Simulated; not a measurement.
**One crystal, many levels of theory: InAs (F-43m)**

Wanted: a ladder of band gaps for InAs (F-43m), cheapest first.

Method: density functionals, hybrids and G0W0, plane waves, PAW.

Most raw output is cut from this account.

The database entry behind the starting cell differs from later determinations by our own check (about 0.4 % short), so it need not match the best structure at ambient conditions.

In doubt: masses and optical values from hybrid runs of this build are listed as unsure (steps 7, 8), which bears on the screening that GW takes from such a start.

**1. Starting point**

Symmetry: F-43m, No. 216, cubic system. Conventional cell: a = 6.036 Å, b = 6.036 Å, c = 6.036 Å, α = 90.00°, β = 90.00°, γ = 90.00°. Nearest to In lie 4 As at 2.61 Å. As has 4 In at 2.61 Å nearest. Farther neighbours are not listed.

The cell and positions come from the Crystallography Open Database and are kept as given unless a step says otherwise.

**2. r2SCAN on the 6×6×6 mesh**

Levels along a band path, at the cheap level, show where the edges lie and whether the meshes to come will hold them.

This step: DFT, r2SCAN, plane waves, PAW; PAW set soft_1.

input.yaml reads:

```yaml
crystal:
  lattice:
    - [0.0, 3.018, 3.018]
    - [3.018, 0.0, 3.018]
    - [3.018, 3.018, 0.0]
  atoms:
    - { symbol: In, position: [0.0, 0.0, 0.0] }
    - { symbol: As, position: [0.25, 0.25, 0.25] }
kpoints:
  mp_grid: { grid: [6, 6, 6] }
  band_path:
    path:
      - [[0.0, 0.0, 0.0], [-0.5, -0.5, 0.0], [-0.375, -0.375, 0.25]]
      - [[-0.375, 0.0, 0.375], [0.0, 0.0, 0.0], [0.0, 0.0, 0.5], [-0.5, -0.25, 0.25], [-0.5, -0.5, 0.0]]
    npoints: 10
hamiltonian:
  xc: r2scan
  pseudopotentials: { kind: paw, paw: { folder: soft_1 } }
scf:
  occupations: { method: fermi_dirac, width: 0.02 }
  n_extra_bands: 4
output:
  eigenvalues: true
  write_density: true
  write_potential: true
  elf: true
  volumetric_format: npy
```

The run is started by

```sh
$ dft run input.yaml --threads 3 --pin off --max-ram 92160MiB --backend cuda --events-out ev --progress --plain --runs-dir out --devices 1 --max-vram 13GiB
```

Elapsed: 7.8 s, on 1 × NVIDIA H100 80GB HBM3 (shared by 6 runs) with 3 threads of AMD EPYC 7R13 (Zen 3), shared host; peak memory 0.99 GiB.

Numbers from this step:

```
filled bands         : 14
gap                  : 0.2759 eV
valence top at       : Γ
conduction bottom at : Γ
least direct gap     : 0.2759 eV
```

The gap is direct, at Γ.

**3. r2SCAN+SOC on the 6×6×6 mesh**

Spin-orbit coupling can split or shift the edges; a non-collinear run measures by how much.

This step: DFT, r2SCAN with spin-orbit coupling, plane waves, PAW; PAW set soft_1.

input.yaml reads:

```yaml
crystal:
  lattice:
    - [0.0, 3.018, 3.018]
    - [3.018, 0.0, 3.018]
    - [3.018, 3.018, 0.0]
  atoms:
    - { symbol: In, position: [0.0, 0.0, 0.0] }
    - { symbol: As, position: [0.25, 0.25, 0.25] }
kpoints:
  mp_grid: { grid: [6, 6, 6] }
  band_path:
    path:
      - [0.0, 0.0, 0.0]
      - [-0.5, -0.5, 0.0]
      - [-0.375, -0.375, 0.25]
      - [-0.375, 0.0, 0.375]
      - [0.0, 0.0, 0.5]
      - [-0.5, -0.25, 0.25]
    npoints: 1
hamiltonian:
  xc: r2scan
  pseudopotentials: { kind: paw_fr, paw: { folder: soft_1 } }
scf:
  occupations: { method: fermi_dirac, width: 0.02 }
  n_extra_bands: 8
magnetization:
  noncollinear: true
  spin_orbit: true
output:
  eigenvalues: true
```

Run time: 7.5 s. Hardware: 1 × NVIDIA H100 80GB HBM3 (shared by 6 runs) with 3 threads; peak memory 1.1 GiB; 7.8 s of CPU time.

Numbers from this step:

| Quantity | Value |
| --- | --- |
| gap | 0.1702 eV |
| valence top at | Γ |
| conduction bottom at | Γ |
| least direct gap | 0.1702 eV |

The gap stands −0.11 eV against r2SCAN.

**4. HSE06 on the 4×4×4 mesh**

HSE06 mixes in a quarter of exact exchange at short range. Exchange couples all pairs of k points, which makes a full band path dear, so levels are read on the mesh and at chosen points.

This step: DFT, HSE06, plane waves, PAW; PAW set soft_1.

input.yaml, the sections that differ from step 3:

```yaml
kpoints:
  mp_grid: { grid: [4, 4, 4] }
  band_path:
    path:
      - [0.0, 0.0, 0.0]
      - [-0.5, -0.5, 0.0]
      - [-0.375, -0.375, 0.25]
      - [-0.375, 0.0, 0.375]
      - [0.0, 0.0, 0.5]
      - [-0.5, -0.25, 0.25]
    npoints: 1
hamiltonian:
  xc: hse06
  pseudopotentials: { kind: paw, paw: { folder: soft_1 } }
scf:
  occupations: { method: fixed }
  n_extra_bands: 4
# crystal, output: as in step 3
# magnetization: removed
```

The job ended after 12 s (1 × NVIDIA H100 80GB HBM3 (shared by 6 runs) with 3 threads; peak memory 1.1 GiB; 14 s of CPU time).

This step gave:

- gap: 0.6141 eV
- valence top at: Γ
- conduction bottom at: Γ
- least direct gap: 0.6141 eV

The gap stands +0.34 eV against r2SCAN.

**5. HSE06+SOC on the 4×4×4 mesh**

This step: DFT, HSE06 with spin-orbit coupling, plane waves, PAW; PAW set soft_1.

input.yaml, the sections that differ from step 4:

```yaml
hamiltonian:
  xc: hse06
  pseudopotentials: { kind: paw_fr, paw: { folder: soft_1 } }
scf:
  occupations: { method: fermi_dirac, width: 0.02 }
  n_extra_bands: 8
magnetization:
  noncollinear: true
  spin_orbit: true
output:
  eigenvalues: true
  write_density: true
  write_potential: true
  elf: true
  volumetric_format: npy
# crystal, kpoints: as in step 4
```

It took 31 s on 1 × NVIDIA H100 80GB HBM3 (shared by 6 runs) with 3 threads; peak memory 1.4 GiB; 37 s of CPU time.

This step gave:

```
gap                  : 0.4905 eV
valence top at       : Γ
conduction bottom at : Γ
least direct gap     : 0.4905 eV
```

The gap stands −0.12 eV against HSE06.

**6. G0W0@r2SCAN, 8×8×8 mesh, 493 empty bands, screening to 250 eV, hard PAW files**

Now the one-shot GW correction: screening in the RPA, then the self-energy of the levels asked for. This step takes hard PAW files.

This step: G0W0 on r2SCAN, plane waves, PAW.

input.yaml reads:

```yaml
crystal:
  lattice:
    - [0.0, 3.018, 3.018]
    - [3.018, 0.0, 3.018]
    - [3.018, 3.018, 0.0]
  atoms:
    - { symbol: In, position: [0.0, 0.0, 0.0] }
    - { symbol: As, position: [0.25, 0.25, 0.25] }
kpoints:
  mp_grid: { grid: [8, 8, 8] }
hamiltonian:
  xc: r2scan
  pseudopotentials: { kind: paw, source: dft }
scf:
  occupations: { method: fixed }
gw:
  n_empty_bands: 493
  ecut_chi: 250
  qp_bands: [v2, c2]
  qp_kpoints: band_edges
  screening: { model: contour_deformation }
```

Wall time 5.9 min (1 × NVIDIA H100 80GB HBM3 (shared by 6 runs) with 3 threads); peak memory 4 GiB; 11 min of CPU time.

Numbers from this step:

| Item | Value |
| --- | --- |
| bands summed | 511 |
| RPA ε∞ on this mesh (eigenvalues) | 77.06, 77.06, 77.06 |
| plane waves in the screening matrix | 531 |
| G0W0 gap on the mesh | 0.4777 eV |
| k of the valence top | 0, 0, 0 |
| k of the conduction bottom | 0, 0, 0 |
| starting gap on the mesh | 0.2817 eV |
| least direct G0W0 gap on the computed points | 0.4777 eV |

The gap on the mesh goes from 0.28 eV to 0.48 eV, a correction of +0.20 eV. Between the two edge states, bare exchange in place of the xc potential would open the gap by 4.42 eV, and correlation takes back 4.23 eV.

**7. G0W0@HSE06, 8×8×8 mesh, 493 empty bands, screening to 250 eV, hard PAW files**

One-shot GW remembers its start. Another functional's orbitals and levels show by how much.

This step: G0W0 on HSE06, plane waves, PAW.

input.yaml: that of step 6 with these lines changed.

```diff
@@ -11,3 +11,3 @@
 hamiltonian:
-  xc: r2scan
+  xc: hse06
   pseudopotentials: { kind: paw, source: dft }
```

Elapsed: 6 min, on 1 × NVIDIA H100 80GB HBM3 (shared by 6 runs) with 3 threads; peak memory 8 GiB.

This step gave:

- bands summed: 511
- RPA ε∞ on this mesh (eigenvalues): 19.21, 19.21, 19.21
- plane waves in the screening matrix: 531
- G0W0 gap on the mesh: 0.6599 eV
- k of the valence top: 0, 0, 0
- k of the conduction bottom: 0, 0, 0
- starting gap on the mesh: 0.5612 eV
- least direct G0W0 gap on the computed points: 0.6599 eV

Against the run with 8×8×8 mesh, 493 empty bands, screening to 250 eV, hard PAW files on r2SCAN, the gap moves by +0.18 eV, while the start moved by +0.28 eV.

**8. G0W0@PBE0, 8×8×8 mesh, 493 empty bands, screening to 250 eV, hard PAW files**

This step: G0W0 on PBE0, plane waves, PAW.

input.yaml: that of step 7 with these lines changed.

```diff
@@ -11,3 +11,3 @@
 hamiltonian:
-  xc: hse06
+  xc: pbe0
   pseudopotentials: { kind: paw, source: dft }
```

Wall time 5 min (1 × NVIDIA H100 80GB HBM3 (shared by 6 runs) with 3 threads); peak memory 7.8 GiB.

Numbers from this step:

```yaml
bands_summed: 511
rpa_eps_infinity_on_this_mesh_eigenvalues: 10.47, 10.47, 10.47
plane_waves_in_the_screening_matrix: 531
g0w0_gap_on_the_mesh: 0.8407 eV
k_of_the_valence_top: 0, 0, 0
k_of_the_conduction_bottom: 0, 0, 0
starting_gap_on_the_mesh: 1.078 eV
least_direct_g0w0_gap_on_the_computed_points: 0.8407 eV
```

Against the run with 8×8×8 mesh, 493 empty bands, screening to 250 eV, hard PAW files on HSE06, the gap moves by +0.18 eV, while the start moved by +0.52 eV.

**9. Gap and cost by level**

Times are wall times on 1 × NVIDIA H100 80GB HBM3 (shared by 6 runs) with 3 threads of AMD EPYC 7R13 (Zen 3), shared host, good to a factor of about two. G0W0 rows are gaps on the mesh, lowered by the amount that the mesh misses the start's edges, a rough step that assumes the same correction there, and left as they are where G0W0 moved an edge; those marked * are gaps on the mesh alone. Each GW time includes its own self-consistent start, and the row with a band path holds that path's cost.

```
      level   mesh  empty bands, cutoff  gap (eV)  least direct gap (eV)     time
     r2SCAN  6×6×6                    -      0.28                   0.28    7.8 s
 r2SCAN+SOC  6×6×6                    -      0.17                   0.17    7.5 s
      HSE06  4×4×4                    -      0.61                   0.61     12 s
  HSE06+SOC  4×4×4                    -      0.49                   0.49     31 s
G0W0@r2SCAN  8×8×8          493, 250 eV      0.48                      -  5.9 min
 G0W0@HSE06  8×8×8          493, 250 eV      0.66                      -    6 min
 G0W0@PBE0*  8×8×8          493, 250 eV      0.84                      -    5 min
```

**10. Outcome**

- r2SCAN: 0.28 eV
- r2SCAN+SOC: 0.17 eV
- HSE06: 0.61 eV
- HSE06+SOC: 0.49 eV
- G0W0@r2SCAN: 0.48 eV (511 bands)
- G0W0@HSE06: 0.66 eV (511 bands)
- G0W0@PBE0: 0.84 eV (511 bands, on the mesh alone)
- how G0W0 is read: gap on the mesh, lowered by the amount that the mesh misses the start's edges, a rough step that assumes the same correction there
- known limits: not at the basis limit; mesh may overstate the screening; no spin-orbit coupling

What this shows: The lowest rung within 0.25 eV of G0W0@r2SCAN is r2SCAN (0.28 eV), though that yardstick moves with the start of G0W0. Of the functionals, HSE06 lies nearest G0W0@r2SCAN (+0.14 eV), at 0.035 times its time. The G0W0 values span 0.36 eV over their starting points, which themselves span 0.80 eV. Spin-orbit coupling changes the r2SCAN gap by −0.11 eV; only rows marked SOC hold it. Bands and cutoff are finite, so the gap is not at the basis limit. The miss can reach some tenths of an eV and take either sign; the mesh is an error of its own. The program warns that the mesh is coarse for exact exchange, which bears on the hybrid start's gap. For the r2SCAN start: The RPA ε∞ on this mesh reaches over 25; with a narrow direct gap a coarse mesh can overstate it, and the correction is then too small.

[Paths, hosts, dates, memory and timing lines, banners, echoed tables and standing remarks are left out of the program output.]

[Logs are printed without paths, hosts, clocks, repeated set-up lines and the standing remarks that a program may print on its own settings, such as how far it seeks lower states.]

[Runs of the session that timed out or met a known fault of the program may be left out.]

[Cells called generated may have been cut or substituted from an entry of the Crystallography Open Database or the Materials Project.]

[Hosts, paths, dates, database ids (printed as entryN), source tags and the programs' standing remarks are cut or masked in the printed files.]
